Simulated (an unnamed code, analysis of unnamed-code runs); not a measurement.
# V_Al (0) in a 54-atom cell of AlN (F-43m), part 2 of 2

Aim: the structure, spin and electronic states of V_Al in AlN (F-43m) with charge 0. The model is a cell of 54 host atoms with 1 Al taken out.

unnamed code; plane-wave PAW DFT, PBE; relaxation and single points of a defect supercell.

So far: Starting point; Relaxation, PBE.

**3. Levels and charges at this geometry**

Level of this step: plane-wave PAW DFT, PBE; single point of a neutral defect supercell on the structure relaxed with PBE; PAW set soft_1 (unnamed code).

Defect states can disperse in a cell of this size, so the energy is taken again at a 2×2×2 shifted mesh, on the relaxed structure. This run also reports how far each state near the gap is spread, and the spin density at the nuclei.

The sampling is now a 2×2×2 shifted mesh.

Contents of q0_M3.point/input.yaml:

```yaml
crystal:
  checkpoint: "../q0_M3.relax_smeared.run"
  host: checkpoint
basis:
  ecutwfc: 420
  xc_grid: 2
hamiltonian:
  xc: pbe
  pseudopotentials: { kind: paw, paw: { folder: soft_1 } }
kpoints:
  mp_grid: { grid: [2, 2, 2], shift: [0.5, 0.5, 0.5] }
magnetization:
  spin_polarized: true
  initial_magnetization: 3
  spin_locking: { lock_magnetization: hard }
scf:
  occupations: { method: fermi_dirac, width: 0.01 }
  max_iter: 80
output:
  forces: true
  eigenvalues: true
  charged_corrections:
    epsilon: 4.64
    static_epsilon: 8.51
    defect_position: [0.333333, 0.666667, 0.666667]
  eigenstates: { localisation: true }
  populations: true
  efg: {}
  band_densities: [{ bands: [v1, v1] }, { bands: [c1, c1] }]
  write_density: true
  write_potential: true
  volumetric_format: npy
checkpoint:
  read: "../q0_M3.relax_smeared.run"
  write: "../q0_M3.point.run"
  compress: false
  write_wavefunctions: false
  write_every: 100000
```

Command:

```sh
$ dft run input.yaml --threads 4 --pin off --max-ram 7536MiB --backend cpu --events-out ev --progress --plain --runs-dir out
```

Numbers of over 12 decimals in the logs are rounded to 6 here.

Output:

```text
[...]
crystal.checkpoint: the structure is that of <dir>, a `relax` run, at its step 5: its result, under pbe at a charge of 0 e; 53 atoms read, 0 with a starting moment; crystal.structure_sha256 for this input is
[...]
Crystal: 53 atoms, lattice volume = 575.972 Å³
Basis set: ecut = 420 eV, 11191 PW (Γ), exchange–correlation on 128×128×128 points (8 copies of the dense FFT grid, shifted against one another)
Bands: 161, of which v1, the nominal top of the filled ones, is band 107 counted from 1 (106 counted from 0)
Symmetry: 1 space group operations
[...]
k-points: 4 of 8 (time reversal used)
[...]
Stability of the state it starts from, as read at its close in the collinear treatment: not read negative (Ritz values of 1 − χ₀K, real part plus size of imaginary part, from 0.92 to 1.2, by its mixing steps under no symmetry); [...]
Starting moments: Σ|m| = 3 μB on 53 of 53 sites; this step starts from the density that it was given
[...]
iter 1 solved again at ethr=1.27e-4 eV; its pass at ethr=3.10e-3 eV (dr2=2.71e-1 eV) is discarded
[...]
SCF iter   9: F=-24407.415273 eV  HF=-24407.415273 eV  |F-HF|=3.93e-8  |Δ(HF+E_count)|=   4.78e-8  Δρ=1.39e-6 (↑1.39e-6 ↓1.39e-6)  dr2=4.30e-8  dr2_m=1.56e-9  M=3.000 μB ∫|m|=3.184 μB  ethr=4.69e-11  ⟨swp⟩=17.0  Hψ=8732  notcnv=0
SCF 1 converged in 9 iterations: F = -24407.415273 eV  dr2 = 4.30e-8
[...]
SCF converged after 9 iterations
[...]
Magnetization: 3.0000 μB (108.0000 up, 105.0000 down)
Absolute magnetization: 3.1879 μB (∫|ρ↑−ρ↓|, with the PAW one-centre terms)
[...]
Per-site moments (μB) at R_I (Å): [(3.03741257663739e-5, 0.786772), (0.000531236, 0.786233), (2.3894543410330346e-5, 0.786786), [... 50 left out ...]
Free energy (F): -24407.415273 eV
[...]
Internal energy: -24407.415273 eV  (E = F + TS)
E sigma→0 (E₀):  -24407.415273 eV
Fermi energy:    6.874353 (↑ 8.407309, ↓ 6.874343) eV
[...]
--- Forces (eV/Å), atoms counted from 1 ---
  atom   1  Al    -0.01408410    -0.00394463    -0.00368970
  atom   2  N      0.01263071    -0.00752522    -0.00699488
  [... 10 atoms left out ...]
  atom  13  Al     0.04524205    -0.04533505    -0.03544207
  [... 3 atoms left out ...]
  atom  17  Al     0.03051010    -0.03254254    -0.03193909
  atom  18  N     -0.09998270     0.09424217     0.09183656
  [... 6 atoms left out ...]
  atom  25  Al    -0.04564107     0.04617909    -0.03652496
  [... 3 atoms left out ...]
  atom  29  Al    -0.03217431     0.03047478    -0.03306328
  atom  30  N      0.09295511    -0.10052999     0.09282660
  atom  31  Al    -0.00464459    -0.00477067     0.08232431
  [... 2 atoms left out ...]
  atom  34  N      0.09315627     0.09502967    -0.09963492
  atom  35  N     -0.11657207    -0.11722504    -0.11614652
  [... 10 atoms left out ...]
  atom  46  Al    -0.03757643     0.04704819    -0.04624763
  [... 7 atoms left out ...]
  max |Σ_I F_I| component: 1.22e-5 eV/Å
--- PAW observables at the nuclei: V_zz in 10²¹ V/m², potentials from the cell's mean, atoms counted from 1 ---
  [... 24 lines on atoms farther from the defect left out ...]
  atom  13  Al V_zz =    -0.991383   η = 0.8503   by run symmetry: allowed
            electrostatic potential = -1230.719247 V   contact ρ = 10126.511638 e/Å³   contact ρ_s (e/Å³): all electrons -0.112900, valence -0.115902
  [... 6 lines on atoms farther from the defect left out ...]
  atom  17  Al V_zz =    -0.976589   η = 0.8726   by run symmetry: allowed
[...]
atom  18  N  V_zz =    +6.979040   η = 0.0045   by run symmetry: allowed
[...]
atom  25  Al V_zz =    -0.992285   η = 0.8510   by run symmetry: allowed
[...]
atom  29  Al V_zz =    -0.976475   η = 0.8713   by run symmetry: allowed
[...]
atom  30  N  V_zz =    +6.977306   η = 0.0046   by run symmetry: allowed
[...]
atom  31  Al V_zz =    -1.018458   η = 0.8691   by run symmetry: allowed
[...]
atom  34  N  V_zz =    +6.978307   η = 0.0047   by run symmetry: allowed
[...]
atom  35  N  V_zz =    +6.566124   η = 0.0001   by run symmetry: allowed
[...]
atom  46  Al V_zz =    -0.992975   η = 0.8529   by run symmetry: allowed
[...]
--- Band table (eV; the first three rows and the last of 8) ---
[...]
[... further k-points left out ...]
--- Löwdin populations: 53 sites ---
  site symbol       q [e]    m [muB]
     0     Al      1.9443    -0.0002
     1      N      5.9906     0.0007
  [... 10 atoms left out ...]
    12     Al      1.9405    -0.0127
  [... 3 atoms left out ...]
    16     Al      1.9411    -0.0135
    17      N      5.7838     0.6573
  [... 6 atoms left out ...]
    24     Al      1.9405    -0.0127
  [... 3 atoms left out ...]
    28     Al      1.9411    -0.0135
    29      N      5.7839     0.6571
    30     Al      1.9414    -0.0129
  [... 2 atoms left out ...]
    33      N      5.7838     0.6572
    34      N      5.7949     0.6338
  [... 10 atoms left out ...]
    45     Al      1.9405    -0.0127
  [... 7 atoms left out ...]
  spilling = 0.007294 (of n_electrons = 213.000000)
--- Band densities, each state counted as filled ---
  window                                       electrons  max residual (eV)  cut levels
  bands: [v1, v1]                    1.000000 + 1.000000             1.6e-4           2
  bands: [c1, c1]                    1.000000 + 1.000000             1.7e-4           2
```

Run time: 56 s. Hardware: 4 threads of Arm Neoverse V2, shared host; peak memory 2.2 GiB; 3.6 min of CPU time.

Reading the cycles: dr2 is the Hartree energy of the density residual (eV), the measure of convergence; HF is the Harris–Foulkes estimate of the energy, which meets the free energy F at convergence.

Under PBE at a 2×2×2 shifted mesh the largest force component on this structure is 0.12 eV/Å, so it isn't at rest in these settings.

From eigenstates.tsv, first k-point; energies on the run's zero. The participation number counts the atoms that a state is spread over, of 53; bands count from 0.

| spin | band | energy (eV) | occupation | participation | largest share on | share |
| --- | --- | --- | --- | --- | --- | --- |
| down | 99 | 6.093 | 1.00 | 20.6 | N49 | 0.09 |
| down | 100 | 6.110 | 1.00 | 8.3 | N34 | 0.18 |
| down | 101 | 6.125 | 1.00 | 25.4 | N35 | 0.08 |
| down | 102 | 6.125 | 1.00 | 25.4 | N32 | 0.08 |
| down | 103 | 6.260 | 1.00 | 30.8 | N35 | 0.06 |
| down | 104 | 6.260 | 1.00 | 30.8 | N35 | 0.06 |
| down | 105 | 7.572 | 0.00 | 3.0 | N35 | 0.56 |
| down | 106 | 7.795 | 0.00 | 3.8 | N30 | 0.47 |
| down | 107 | 7.795 | 0.00 | 3.8 | N18 | 0.37 |
| down | 108 | 10.889 | 0.00 | 46.6 | N10 | 0.04 |
| down | 109 | 11.007 | 0.00 | 47.1 | Al9 | 0.03 |
| up | 102 | 6.023 | 1.00 | 27.5 | N41 | 0.07 |
| up | 103 | 6.180 | 1.00 | 28.0 | N37 | 0.06 |
| up | 104 | 6.180 | 1.00 | 28.0 | N37 | 0.06 |
| up | 105 | 6.318 | 1.00 | 4.2 | N35 | 0.46 |
| up | 106 | 6.517 | 1.00 | 7.0 | N18 | 0.30 |
| up | 107 | 6.517 | 1.00 | 7.0 | N34 | 0.30 |
| up | 108 | 10.866 | 0.00 | 46.7 | N10 | 0.04 |
| up | 109 | 10.979 | 0.00 | 47.4 | N2 | 0.03 |
| up | 110 | 10.999 | 0.00 | 47.1 | Al9 | 0.03 |
| up | 111 | 10.999 | 0.00 | 47.1 | Al9 | 0.03 |
| up | 112 | 11.688 | 0.00 | 44.4 | Al11 | 0.04 |

Under PBE at the first k-point of a 2×2×2 shifted mesh, the highest filled state is spin up, spread over 7 of 53 atoms, and the lowest empty one, 1.05 eV above it, is spin down, spread over 3 of 53 atoms.

Löwdin populations of the atoms near the centre, and their excess over far atoms of the same element, which can also hold differences between inequivalent host sites (the log counts sites from 0):

| atom | distance from the centre (Å) | electrons | excess |
| --- | --- | --- | --- |
| N30 | 2.15 | 5.784 | -0.199 |
| N18 | 2.15 | 5.784 | -0.199 |
| N35 | 2.15 | 5.795 | -0.188 |
| N34 | 2.16 | 5.784 | -0.199 |
| Al25 | 3.12 | 1.940 | -0.005 |
| Al13 | 3.12 | 1.940 | -0.005 |
| Al29 | 3.12 | 1.941 | -0.004 |
| Al31 | 3.12 | 1.941 | -0.004 |

The largest moments in the atoms' spheres: N18 0.44, N34 0.44, N30 0.44, N35 0.42, N32 0.07, N53 0.07 μB.

Isotropic hyperfine couplings from the contact spin densities (Fermi contact term with core polarisation, no dipolar part), the largest:

| atom | isotope | distance from the centre (Å) | contact spin density (e/Å³) | A (MHz) |
| --- | --- | --- | --- | --- |
| Al17 | 27Al | 3.12 | -0.116 | -6.7 |
| Al33 | 27Al | 3.12 | -0.116 | -6.7 |
| Al29 | 27Al | 3.12 | -0.116 | -6.7 |
| Al5 | 27Al | 3.12 | -0.113 | -6.5 |
| Al50 | 27Al | 3.12 | -0.113 | -6.5 |
| Al13 | 27Al | 3.12 | -0.113 | -6.5 |
| Al21 | 27Al | 3.13 | -0.113 | -6.5 |
| Al25 | 27Al | 3.12 | -0.113 | -6.5 |
| Al46 | 27Al | 3.12 | -0.113 | -6.5 |
| Al31 | 27Al | 3.12 | -0.112 | -6.5 |

Spin density in the ac plane at fractional y = 0.667, through the centre, with atoms of Al within 0.45 Å of it.

Ten even steps from '0' (-0.01 e/Å³) to '9' (0.11 e/Å³), each cell a mean:
```
00000000000000000000000000
00000000000000000000000000
00000000000010000000000001
10121000122001000000000001
10474100136610100011010001
00497310025961000011011000
00156310012552000001001100
00012210000122100000000000
00001100000001000000000000
00000000010000000000000000
00000000122210000000000000
00000000135531000000000000
00000000126962100000000000
00000000002652000000000000
00000000000000000000000000
00000000000011000000000000
00000000000011100000000000
00000000000000000000000000
00000000001000000011000000
00000000001110000011000000
00000000000110000011000000
00000000001100000000011000
00000000001110000000011100
00000000000000000000000000
```
Columns run along a (9.3 Å), rows up along c (9.3 Å). Atoms in or near the plane, at fractional coordinates: Al at (0.00, 0.00), Al at (0.00, 0.33), Al at (0.00, 0.66), Al at (0.33, 0.00), Al at (0.33, 0.33), Al at (0.67, 0.00), Al at (0.67, 0.33), Al at (0.67, 0.66).

Valence density in the ac plane at fractional y = 0.667, through the centre, with atoms of Al within 0.45 Å of it. It is the smooth field of the valence electrons, not physical close to the nuclei.

Values in e/Å³, 13 rows by 16 columns, each cell a mean:
```
0.1 0.1 0.1 0.1 0.1 0.1 0.2 0.2 0.1 0.1 0.1 0.1 0.2 0.1 0.1 0.1
0.5 0.4 0.2 0.1 0.1 0.2 0.5 0.4 0.2 0.1 0.2 0.5 0.4 0.2 0.1 0.2
0.6 0.9 0.4 0.1 0.0 0.1 0.5 0.9 0.5 0.2 0.2 0.7 1.1 0.6 0.2 0.2
0.3 0.5 0.4 0.1 0.0 0.0 0.1 0.4 0.5 0.3 0.1 0.3 0.8 0.7 0.4 0.1
0.1 0.2 0.1 0.1 0.0 0.0 0.0 0.1 0.1 0.1 0.1 0.1 0.2 0.2 0.2 0.1
0.3 0.3 0.2 0.1 0.0 0.0 0.1 0.0 0.0 0.1 0.2 0.3 0.3 0.1 0.1 0.2
0.5 1.0 0.6 0.2 0.1 0.2 0.3 0.3 0.2 0.1 0.2 0.7 0.9 0.4 0.2 0.2
0.3 0.9 1.0 0.5 0.2 0.2 0.6 0.9 0.6 0.2 0.2 0.5 1.0 0.8 0.3 0.1
0.1 0.3 0.4 0.3 0.1 0.1 0.2 0.4 0.4 0.3 0.1 0.1 0.3 0.4 0.3 0.1
0.2 0.2 0.1 0.1 0.1 0.2 0.2 0.2 0.1 0.1 0.2 0.2 0.2 0.1 0.1 0.1
0.5 0.7 0.4 0.1 0.1 0.3 0.7 0.5 0.2 0.1 0.2 0.6 0.7 0.3 0.1 0.2
0.4 1.1 1.0 0.4 0.2 0.3 0.8 1.1 0.6 0.2 0.2 0.6 1.2 0.8 0.3 0.2
0.1 0.4 0.6 0.4 0.2 0.1 0.3 0.6 0.5 0.2 0.1 0.2 0.5 0.5 0.3 0.1
```
Columns run along a (9.3 Å), rows up along c (9.3 Å). Atoms in or near the plane, at fractional coordinates: Al at (0.00, 0.00), Al at (0.00, 0.33), Al at (0.00, 0.66), Al at (0.33, 0.00), Al at (0.33, 0.33), Al at (0.67, 0.00), Al at (0.67, 0.33), Al at (0.67, 0.66).

Electrostatic potential energy in the ac plane at fractional y = 0.667, through the centre, with atoms of Al within 0.45 Å of it. With pseudopotentials it is smooth inside the atoms' cores, unlike the true potential.

Values in eV, 13 rows by 16 columns, each cell a mean:
```
 4 -6  5  8 -1  3 -3  2  9  2  0  2 -4  8  6 -2
 3  2  8 10  9  5  2  5  9  9  6  1  3  8  9  8
 5  2  9 12 13 12  8  2  6  3  4  4 -3  6  4  3
 0  2  9 13 13 13 13  9  6 -5  2 -2  1  4 -3  0
11 -4  7 12 13 13 13 13 10 -1  6  6 -3  8  2  1
-2 -3  6 10 12 13 13 13 11  8  1 -3 -1  7  8  3
 7  0  6  7  6  9 10 10  9  6  7  5  1  7  7  6
-2 -1  0  1 -5 -2  2  2  5 -4 -3 -1 -2  3 -2 -4
11 -3  7  4 -1 13 -1  4  7 -3 10  5 -1  8  0  5
-2 -5  5  8  2 -2 -5  2  9  6 -1 -3 -3  7  7 -1
 6  3  7  8  8  7  3  6  9  8  8  5  4  8  8  8
 1 -2  0  3 -3  0  1 -3  5 -2 -2  2 -4  3  0 -3
 6 -2  6  2  0  9 -2  5  5 -4  9  1  2  7 -2  5
```
Columns run along a (9.3 Å; values clipped at the 3rd and 97th percentile), rows up along c (9.3 Å). Atoms in or near the plane, at fractional coordinates: Al at (0.00, 0.00), Al at (0.00, 0.33), Al at (0.00, 0.66), Al at (0.33, 0.00), Al at (0.33, 0.33), Al at (0.67, 0.00), Al at (0.67, 0.33), Al at (0.67, 0.66).

**4. Outcome**

```
charge                                                                 : 0
total moment                                                           : 3.00 μB, locked in the input
energy gained in the first finished relaxation of this state as set up : 2.32 eV, from the randomly displaced start
largest displacement from the ideal sites                              : 0.25 Å
atoms nearest to the centre                                            : N 2.15, N 2.15, N 2.15, N 2.16, Al 3.12, Al 3.12, Al 3.12, Al 3.12, Al 3.12, Al 3.12, Al 3.12, Al 3.12, Al 3.12, Al 3.12 Å
highest filled state at the first k-point                              : spin up, spread over 7 of 53 atoms
lowest empty state at the first k-point                                : 1.05 eV above it, spin down, spread over 3 of 53 atoms
largest moment in an atom's sphere                                     : 0.44 μB on N18; 3 others come within a tenth of that
largest contact hyperfine coupling                                     : -6.7 MHz (27Al, Al17)
```

At charge 0 the cell relaxes by 2.32 eV from its start (a figure that depends in part on that start) in its first finished relaxation; after the last one (PBE) atoms stand up to 0.25 Å from the ideal sites; at the first k-point the highest filled state is spread over 7 of 53 atoms and the lowest empty one lies 1.05 eV above it. place-levels (PBE) holds charge 0 at 3 μB (lowest) and 1 μB (0.08 eV over the lowest), and puts (0/−1) at 1.18 eV above the valence top, with a gap of 3.31 eV. The energy fell by 2.321 eV from the randomly displaced start; against the sites as typed, N35 ends farthest off, by 0.25 Å. What this leaves open: PBE makes the gap too small and tends to spread out bound carriers; force components of up to 0.12 eV/Å remain in a run at the final settings.

[Logs are printed without paths, hosts, clocks, repeated set-up lines and the standing remarks that a program may print on its own settings, such as how far it seeks lower states.]

[Hosts, paths, dates, database ids (printed as entryN), source tags and the programs' standing remarks are cut or masked in the printed files.]

[A defect's name tells the site on which it was built; relaxed atoms can leave that site.]

[For some hosts the program warned that the k-mesh of the response run may be too coarse for force constants and the static dielectric constant; such warnings are not shown here.]
